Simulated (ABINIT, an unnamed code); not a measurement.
SrAlSiH (P3m1), treated twice.

```cif
data_structure
_symmetry_space_group_name_H-M 'P 1'
_symmetry_Int_Tables_number 1
_cell_length_a 4.2294
_cell_length_b 4.2294
_cell_length_c 4.9648
_cell_angle_alpha 90.000
_cell_angle_beta 90.000
_cell_angle_gamma 120.000
_cell_volume 76.91
loop_
_atom_site_label
_atom_site_type_symbol
_atom_site_fract_x
_atom_site_fract_y
_atom_site_fract_z
_atom_site_occupancy
Sr1 Sr 0.00000 0.00000 0.00018 1
Al2 Al 0.66667 0.33333 0.46043 1
Si3 Si 0.33333 0.66667 0.55473 1
H4 H 0.66667 0.33333 0.10765 1
```

The cell and positions are those that the Materials Project relaxed with its own functionals (PBE, PBE+U or r2SCAN), kept fixed.

The first (ABINIT, G0W0 on LDA, norm-conserving files, 3×3×2 mesh, 115 bands, screening to 152.4 eV, Godby-Needs plasmon pole) moved the gap on the mesh from 0.90 eV to 1.46 eV.

What gap does the second give (unnamed code, G0W0 on LDA, norm-conserving files, 3×3×2 mesh, 115 bands, screening to 152.38 eV, Godby-Needs plasmon pole)?

1.44 eV, that is −0.03 eV from the first. The unnamed code solves the quasiparticle equation, where the first program linearises it; linearised, the unnamed code gives 1.436 eV. The starting gaps are 0.899 eV and 0.891 eV, so the corrections differ by −0.018 eV. No run here separates the causes.

In the G0W0 run levels were corrected at 3 k points alone, so a gap called «on the mesh» is the least over those, and an edge elsewhere would be missed.

The 3×3×2 mesh is coarse for this cell (its supercell is 10 Å along the shortest edge). The RPA ε∞ on it, from the LDA start, is 12.86 and 28.30; such meshes misread the long-range screening, most where the gap is narrow.

Wall times of the underlying runs (LDA, SrAlSiH, 4 atoms, k-mesh 3×3×2, plasmon pole):

| program | run | cutoff | bands | empty bands | screening cutoff | hardware | wall time |
| --- | --- | --- | --- | --- | --- | --- | --- |
| unnamed code | G0W0 | 843.5 eV | – | 106 | 152.4 eV | 56 threads of Arm Neoverse N1, host not shared | 3 s |

Each time is that of one step. Some steps read the files of earlier runs, which need not all be listed here.

[Paths, hosts, dates, memory and timing lines, banners, echoed tables and standing remarks are left out of the program output.]

[Logs are printed without paths, hosts, clocks, repeated set-up lines and the standing remarks that a program may print on its own settings, such as how far it seeks lower states.]

[Runs of the session that timed out or met a known fault of the program may be left out.]

[Hosts, paths, dates, database ids (printed as entryN), source tags and the programs' standing remarks are cut or masked in the printed files.]

[G0W0 gaps are taken among the corrected bands and points alone; a level outside them can change the order at an edge.]

[Where the unnamed code stands beside ABINIT at settings called matched, ABINIT's density can come from a denser mesh and the files from another edition; pairs whose starting gaps differed by over 0.03 eV were left out, so agreement reads better than it is.]
